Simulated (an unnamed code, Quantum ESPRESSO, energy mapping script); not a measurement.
# MnSe: energy mapping under LDA+U (3.6 eV), QE, GBRV, part 2 of 2

How strongly do the moments of MnSe couple under LDA+U (3.6 eV), QE, GBRV? The plan is to run several orders and fit a Heisenberg model.

LDA with U = 3.6 eV on Mn d, ortho-atomic projectors; plane waves, U on orthogonalised atomic orbitals unless named otherwise, collinear spin, no spin–orbit coupling.

So far. Step 3 (Compensated +− start in cell A (4 atoms)): The run ends antiferromagnetic, 77.24 meV a magnetic atom below the parallel order of its cell. Step 4 (Order 3: parallel, cell B of 4 atoms): The run ends ferromagnetic. For each magnetic atom its energy differs from the parallel run of the first cell by 0.64 meV, an error that one common reference would have brought in.

The database entry behind the starting cell is an old determination (1938), so it need not match the best structure at ambient conditions.

## (5) Order 4: compensated +−, cell B of 4 atoms

Level of this step: LDA with U = 3.6 eV on Mn d, ortho-atomic projectors, GBRV potentials (Quantum ESPRESSO).

This order reverses 8 of the 12 neighbours at 4.12 Å, 0 of the 6 neighbours at 5.82 Å and 16 of the 24 neighbours at 7.13 Å, counted for an average magnetic atom.

Contents of pw.in:

```
&control
  calculation = 'scf'
  prefix = 'pw'
  outdir = './tmp/'
  pseudo_dir = './pseudo/'
  verbosity = 'low'
/
&system
  ibrav = 0
  nat = 4
  ntyp = 3
  ecutwfc = 45
  ecutrho = 360
  nbnd = 33
  occupations = 'smearing'
  smearing = 'fd'
  degauss = 0.00367493
  nspin = 2
  starting_magnetization(1) = 0.3000
  starting_magnetization(2) = -0.3000
/
&electrons
  conv_thr = 1.0e-08
  electron_maxstep = 120
  mixing_beta = 0.3
  mixing_mode = 'plain'
/
ATOMIC_SPECIES
  Mn1 54.9380 Mn.upf
  Mn2 54.9380 Mn.upf
  Se 78.9710 Se.upf
CELL_PARAMETERS angstrom
  0.00000000 -2.91000000 -2.91000000
  0.00000000 2.91000000 -2.91000000
  5.82000000 0.00000000 0.00000000
ATOMIC_POSITIONS crystal
  Mn1 0.50000000 0.50000000 0.50000000
  Mn2 0.00000000 0.00000000 0.00000000
  Se 0.00000000 0.50000000 0.75000000
  Se 0.50000000 0.00000000 0.25000000
K_POINTS automatic
  6 6 4 0 0 0
HUBBARD {ortho-atomic}
U Mn1-3d 3.6
U Mn2-3d 3.6
```

Command:

```bash
$ OMP_NUM_THREADS=1 mpirun -n 4 pw.x -nk 4 -in pw.in > pw.out
```

What it wrote:

```text
[banner, memory and clock lines left out]
Program PWSCF v.7.5 starts
[...]
unit-cell volume          =     665.1745 (a.u.)^3
     number of atoms/cell      =            4
[...]
number of electrons       =        42.00
     number of Kohn-Sham states=           33
     kinetic-energy cutoff     =      45.0000  Ry
     charge density cutoff     =     360.0000  Ry
[...]
The total energy is F=E-TS. E is the sum of the following terms:
     one-electron contribution =    -327.24816906 Ry
     hartree contribution      =     173.65972337 Ry
     xc contribution           =    -111.30336549 Ry
     ewald contribution        =    -243.85749284 Ry
     Hubbard energy            =       0.09831766 Ry
     total magnetization       =     0.00 Bohr mag/cell
     absolute magnetization    =     9.50 Bohr mag/cell
     convergence has been achieved in  12 iterations
[key lines of the parts left out:]
!    total energy              =    -508.65098635 Ry
the Fermi energy is     6.6604 ev
```

The run ends antiferromagnetic, 100.94 meV a magnetic atom below the parallel order of its cell.

## (6) Parallel start in cell C (6 atoms)

A new cell needs its own zero of energy.

Contents of pw.in:

```
&control
  calculation = 'scf'
  prefix = 'pw'
  outdir = './tmp/'
  pseudo_dir = './pseudo/'
  verbosity = 'low'
/
&system
  ibrav = 0
  nat = 6
  ntyp = 2
  ecutwfc = 45
  ecutrho = 360
  nbnd = 54
  occupations = 'smearing'
  smearing = 'fd'
  degauss = 0.00367493
  nspin = 2
  starting_magnetization(1) = 0.3000
/
&electrons
  conv_thr = 1.5e-08
  electron_maxstep = 120
  mixing_beta = 0.3
  mixing_mode = 'plain'
/
ATOMIC_SPECIES
  Mn 54.9380 Mn.upf
  Se 78.9710 Se.upf
CELL_PARAMETERS angstrom
  0.00000000 2.91000000 2.91000000
  0.00000000 2.91000000 -2.91000000
  -8.73000000 -2.91000000 0.00000000
ATOMIC_POSITIONS crystal
  Mn 0.00000000 0.00000000 0.00000000
  Mn 0.33333333 0.33333333 0.66666667
  Mn 0.66666667 0.66666667 0.33333333
  Se 0.41666667 0.91666667 0.83333333
  Se 0.75000000 0.25000000 0.50000000
  Se 0.08333333 0.58333333 0.16666667
K_POINTS automatic
  6 6 6 0 0 0
HUBBARD {ortho-atomic}
U Mn-3d 3.6
```

What it wrote:

```text
[banner, memory and clock lines left out]
Program PWSCF v.7.5 starts
[...]
unit-cell volume          =     997.7617 (a.u.)^3
     number of atoms/cell      =            6
[...]
number of electrons       =        63.00
     number of Kohn-Sham states=           54
     kinetic-energy cutoff     =      45.0000  Ry
     charge density cutoff     =     360.0000  Ry
[...]
The total energy is F=E-TS. E is the sum of the following terms:
     one-electron contribution =    -490.58837681 Ry
     hartree contribution      =     260.30015687 Ry
     xc contribution           =    -167.00351460 Ry
     ewald contribution        =    -365.78623925 Ry
     Hubbard energy            =       0.12369512 Ry
     total magnetization       =    15.00 Bohr mag/cell
     absolute magnetization    =    15.00 Bohr mag/cell
     convergence has been achieved in  12 iterations
[key lines of the parts left out:]
!    total energy              =    -762.95428041 Ry
the Fermi energy is     7.0027 ev
```

The run ends ferromagnetic. For each magnetic atom its energy differs from the parallel run of the first cell by 0.38 meV, an error that one common reference would have brought in.

## (7) Order 6: uncompensated ++−, cell C of 6 atoms

This order reverses 5.33 of the 12 neighbours at 4.12 Å, 1.33 of the 6 neighbours at 5.82 Å and 16 of the 24 neighbours at 7.13 Å, counted for an average magnetic atom.

pw.in: that of step 6 with these lines changed.

```diff
@@ -10,6 +10,6 @@
   nat = 6
-  ntyp = 2
+  ntyp = 3
   ecutwfc = 45
   ecutrho = 360
-  nbnd = 54
+  nbnd = 49
   occupations = 'smearing'
@@ -19,2 +19,3 @@
   starting_magnetization(1) = 0.3000
+  starting_magnetization(2) = -0.3000
 /
@@ -27,3 +28,4 @@
 ATOMIC_SPECIES
-  Mn 54.9380 Mn.upf
+  Mn1 54.9380 Mn.upf
+  Mn2 54.9380 Mn.upf
   Se 78.9710 Se.upf
@@ -34,5 +36,5 @@
 ATOMIC_POSITIONS crystal
-  Mn 0.00000000 0.00000000 0.00000000
-  Mn 0.33333333 0.33333333 0.66666667
-  Mn 0.66666667 0.66666667 0.33333333
+  Mn1 0.00000000 0.00000000 0.00000000
+  Mn1 0.33333333 0.33333333 0.66666667
+  Mn2 0.66666667 0.66666667 0.33333333
   Se 0.41666667 0.91666667 0.83333333
@@ -43,2 +45,3 @@
 HUBBARD {ortho-atomic}
-U Mn-3d 3.6
+U Mn1-3d 3.6
+U Mn2-3d 3.6
```

What it wrote:

```text
[banner, memory and clock lines left out]
Program PWSCF v.7.5 starts
[...]
unit-cell volume          =     997.7617 (a.u.)^3
     number of atoms/cell      =            6
[...]
number of electrons       =        63.00
     number of Kohn-Sham states=           49
     kinetic-energy cutoff     =      45.0000  Ry
     charge density cutoff     =     360.0000  Ry
[...]
The total energy is F=E-TS. E is the sum of the following terms:
     one-electron contribution =    -490.79183844 Ry
     hartree contribution      =     260.43737502 Ry
     xc contribution           =    -166.96939648 Ry
     ewald contribution        =    -365.78623925 Ry
     Hubbard energy            =       0.14047178 Ry
     total magnetization       =     5.00 Bohr mag/cell
     absolute magnetization    =    14.46 Bohr mag/cell
     convergence has been achieved in  12 iterations
[key lines of the parts left out:]
!    total energy              =    -762.96962738 Ry
the Fermi energy is     6.7407 ev
```

The run ends ferrimagnetic, 69.61 meV a magnetic atom below the parallel order of its cell.

## (8) Parallel start in cell D (6 atoms)

The parallel order again, as the reference for this cell.

This run holds the same structure in another cell (b 4.115 → 5.820 Å, c 9.202 → 7.128 Å, α 102.9 → 114.1°, β 102.9 → 106.8°).

Contents of pw.in:

```
&control
  calculation = 'scf'
  prefix = 'pw'
  outdir = './tmp/'
  pseudo_dir = './pseudo/'
  verbosity = 'low'
/
&system
  ibrav = 0
  nat = 6
  ntyp = 2
  ecutwfc = 45
  ecutrho = 360
  nbnd = 54
  occupations = 'smearing'
  smearing = 'fd'
  degauss = 0.00367493
  nspin = 2
  starting_magnetization(1) = 0.3000
/
&electrons
  conv_thr = 1.5e-08
  electron_maxstep = 120
  mixing_beta = 0.3
  mixing_mode = 'plain'
/
ATOMIC_SPECIES
  Mn 54.9380 Mn.upf
  Se 78.9710 Se.upf
CELL_PARAMETERS angstrom
  0.00000000 -2.91000000 -2.91000000
  -5.82000000 0.00000000 0.00000000
  2.91000000 5.82000000 -2.91000000
ATOMIC_POSITIONS crystal
  Mn 0.66666667 0.66666667 0.33333333
  Mn 0.33333333 0.33333333 0.66666667
  Mn 0.00000000 0.00000000 0.00000000
  Se 0.16666667 0.41666667 0.33333333
  Se 0.83333333 0.08333333 0.66666667
  Se 0.50000000 0.75000000 0.00000000
K_POINTS automatic
  6 6 6 0 0 0
HUBBARD {ortho-atomic}
U Mn-3d 3.6
```

What it wrote:

```text
[banner, memory and clock lines left out]
Program PWSCF v.7.5 starts
[...]
unit-cell volume          =     997.7617 (a.u.)^3
     number of atoms/cell      =            6
[...]
number of electrons       =        63.00
     number of Kohn-Sham states=           54
     kinetic-energy cutoff     =      45.0000  Ry
     charge density cutoff     =     360.0000  Ry
[...]
The total energy is F=E-TS. E is the sum of the following terms:
     one-electron contribution =    -490.58788319 Ry
     hartree contribution      =     260.29937502 Ry
     xc contribution           =    -167.00331321 Ry
     ewald contribution        =    -365.78623925 Ry
     Hubbard energy            =       0.12369654 Ry
     total magnetization       =    15.00 Bohr mag/cell
     absolute magnetization    =    15.00 Bohr mag/cell
     convergence has been achieved in  12 iterations
[key lines of the parts left out:]
!    total energy              =    -762.95436574 Ry
the Fermi energy is     7.0042 ev
```

The run ends ferromagnetic. For each magnetic atom its energy differs from the parallel run of the first cell by -0.01 meV, an error that one common reference would have brought in.

## (9) Run 8 (uncompensated ++−; cell D, 6 atoms)

This order reverses 6.67 of the 12 neighbours at 4.12 Å, 2.67 of the 6 neighbours at 5.82 Å and 8 of the 24 neighbours at 7.13 Å, counted for an average magnetic atom.

pw.in: that of step 8 with these lines changed.

```diff
@@ -10,6 +10,6 @@
   nat = 6
-  ntyp = 2
+  ntyp = 3
   ecutwfc = 45
   ecutrho = 360
-  nbnd = 54
+  nbnd = 49
   occupations = 'smearing'
@@ -19,2 +19,3 @@
   starting_magnetization(1) = 0.3000
+  starting_magnetization(2) = -0.3000
 /
@@ -27,3 +28,4 @@
 ATOMIC_SPECIES
-  Mn 54.9380 Mn.upf
+  Mn1 54.9380 Mn.upf
+  Mn2 54.9380 Mn.upf
   Se 78.9710 Se.upf
@@ -34,5 +36,5 @@
 ATOMIC_POSITIONS crystal
-  Mn 0.66666667 0.66666667 0.33333333
-  Mn 0.33333333 0.33333333 0.66666667
-  Mn 0.00000000 0.00000000 0.00000000
+  Mn1 0.66666667 0.66666667 0.33333333
+  Mn1 0.33333333 0.33333333 0.66666667
+  Mn2 0.00000000 0.00000000 0.00000000
   Se 0.16666667 0.41666667 0.33333333
@@ -43,2 +45,3 @@
 HUBBARD {ortho-atomic}
-U Mn-3d 3.6
+U Mn1-3d 3.6
+U Mn2-3d 3.6
```

What it wrote:

```text
[banner, memory and clock lines left out]
Program PWSCF v.7.5 starts
[...]
unit-cell volume          =     997.7617 (a.u.)^3
     number of atoms/cell      =            6
[...]
number of electrons       =        63.00
     number of Kohn-Sham states=           49
     kinetic-energy cutoff     =      45.0000  Ry
     charge density cutoff     =     360.0000  Ry
[...]
The total energy is F=E-TS. E is the sum of the following terms:
     one-electron contribution =    -490.83637610 Ry
     hartree contribution      =     260.46576368 Ry
     xc contribution           =    -166.96103283 Ry
     ewald contribution        =    -365.78623925 Ry
     Hubbard energy            =       0.14438811 Ry
     total magnetization       =     5.00 Bohr mag/cell
     absolute magnetization    =    14.34 Bohr mag/cell
     convergence has been achieved in  12 iterations
[key lines of the parts left out:]
!    total energy              =    -762.97349639 Ry
the Fermi energy is     6.8270 ev
```

The run ends ferrimagnetic, 86.77 meV a magnetic atom below the parallel order of its cell.

## (10) The fit

Each energy difference is a sum of couplings weighted by the pairs that the order reverses. A few near shells are fitted to the differences by least squares. Energies are those extrapolated to zero occupation width, not the free energies F.

Energies from the parallel order of the same cell:

| order | atoms | energy (meV a magnetic atom) | moments (μB) | moments kept as typed | opposed neighbours at 4.12, 5.82, 7.13 Å |
| --- | --- | --- | --- | --- | --- |
| parallel in cell A | 4 | 0.00 | 4.39 | yes | 0, 0, 0 |
| compensated +− in cell A | 4 | -77.24 | 4.32 | yes | 6, 6, 12 |
| parallel in cell B | 4 | 0.00 | 4.39 | yes | 0, 0, 0 |
| compensated +− in cell B | 4 | -100.94 | 4.30 | yes | 8, 0, 16 |
| parallel in cell C | 6 | 0.00 | 4.39 | yes | 0, 0, 0 |
| uncompensated ++− in cell C | 6 | -69.61 | 4.29 to 4.34 | yes | 5.33, 1.33, 16 |
| parallel in cell D | 6 | 0.00 | 4.39 | yes | 0, 0, 0 |
| uncompensated ++− in cell D | 6 | -86.77 | 4.26 to 4.33 | yes | 6.67, 2.67, 8 |

Fitted to E = −Σ J e·e over ordered pairs of unit vectors (J > 0 favours parallel moments):

| pair | distance (Å) | neighbours | J (meV) |
| --- | --- | --- | --- |
| Mn–Mn | 4.12 | 12 | -6.36 |
| Mn–Mn | 5.82 | 6 | -0.120 |
| Mn–Mn | 7.13 | 24 | -0.00813 |

Adding the shell at 8.23 Å gives -6.3, -0.13, -0.021 and -0.16 meV and a mean-field temperature of 196 K, an exact solve that tests nothing.

In mean field these couplings order at 195 K, and give a Curie–Weiss temperature of -598 K.

## (11) Monte Carlo

Mean field ignores fluctuations and overstates the ordering temperature, so the model is also sampled. The heat capacity peaks where order sets in.

Classical unit spins with these couplings on 8×8×4 copies of a cell that holds the lowest order (512 spins), heat-bath sweeps, cooled from random directions, 1009 sweeps to settle and 3027 measured at each temperature, averaged over 4 runs.

| T (K) | order along the lowest pattern | net moment | heat capacity (k_B a spin) |
| --- | --- | --- | --- |
| 23.3 | 0.06 | 0.01 | 1.00 |
| 39.9 | 0.07 | 0.01 | 1.10 |
| 64.8 | 0.16 | 0.01 | 2.10 |
| 81.4 | 0.11 | 0.01 | 1.09 |
| 98.0 | 0.09 | 0.01 | 0.88 |
| 123 | 0.08 | 0.02 | 0.66 |
| 139 | 0.07 | 0.02 | 0.57 |
| 156 | 0.07 | 0.02 | 0.50 |
| 173 | 0.07 | 0.02 | 0.44 |
| 197 | 0.06 | 0.02 | 0.37 |
| 214 | 0.06 | 0.02 | 0.32 |

The smoothed heat capacity peaks at 63.9 K. The order column follows one pattern alone; equivalent domains or another pattern share the rest.

## (12) Beside the first set of runs

| quantity | this set | first set |
| --- | --- | --- |
| J at 4.12 Å, meV | -6.36 | -5.69 |
| J at 5.82 Å, meV | -0.120 | -0.136 |
| J at 7.13 Å, meV | -0.00813 | -0.0271 |
| ordering temperature, mean field, K | 195 | 172 |
| heat-capacity peak, Monte Carlo, K | 63.9 | 55.3 |

The coupling that led in the first set goes from -5.69 to -6.36 meV.

## (13) Outcome

| Item | Value |
| --- | --- |
| lowest order tried | compensated +− in cell B |
| largest fitted value, Mn–Mn at 4.12 Å | -6.36 meV |
| ordering temperature, mean field | 195 K |
| heat-capacity peak, Monte Carlo | 63.9 K |

**Reading.** Of the orders tried, MnSe prefers the order “compensated +− in cell B” under LDA+U (3.6 eV), QE, GBRV, with 8 of 12 neighbours at 4.12 Å, 0 of 6 neighbours at 5.82 Å and 16 of 24 neighbours at 7.13 Å opposed, and the heat capacity of the fitted model peaks near 64 K (Monte Carlo, classical spins). The model's best pattern is not among the orders that were run. The coupling at 4.12 Å is 1.1 times that of the first set. The largest fitted coupling is the Mn–Mn pair at 4.12 Å, antiferromagnetic at -6.4 meV, across a ligand at about 109°. The orders also reverse pairs at 8.23 Å, which are not fitted, so the fitted values hold their part too. With 4 differences for 3 couplings the fit misses by 1.1 meV at most, a small part of the spread. In the fitted orders moments change by up to 2.8 % against the parallel run of the same cell, so their size stays put. Monte Carlo puts the peak at 0.33 of the mean-field temperature, low enough to point to frustration or weakly coupled layers or chains. In tests on simple cubic and body-centred models such peaks lay 5 to 6 % under the bulk value. On cooling, the order along the one computed pattern stays at or under 0.16: the model settles in an equivalent domain, a degenerate mixture or another order. The Curie–Weiss temperature is 9.4 times the peak temperature in size, a mark of frustration. The parallel order holds 5 μB a magnetic atom, spin 2.5; the common factor (S+1)/S would raise the classical 63.9 K to 89.5 K, a correction that often overshoots.

1 further run of the session is left out of this account and of its counts and ranges: runs hit by known faults of a program or its files, repeats, responses too ill-conditioned to give a U, cells squeezed past sense, harmless faults, or fits whose shells could not be counted again from the structure.

[Logs and program files are shortened in this print: banners, set-up blocks, solver, clock and traceback lines can be left out without a mark of their own.]

[Logs are printed without paths, hosts, clocks, repeated set-up lines and the standing remarks that a program may print on its own settings, such as how far it seeks lower states.]

[Hosts, paths, dates, database ids (printed as entryN), source tags and the programs' standing remarks are cut or masked in the printed files.]

[Where a cell is said to come from a database of computed structures, the database is the Materials Project.]
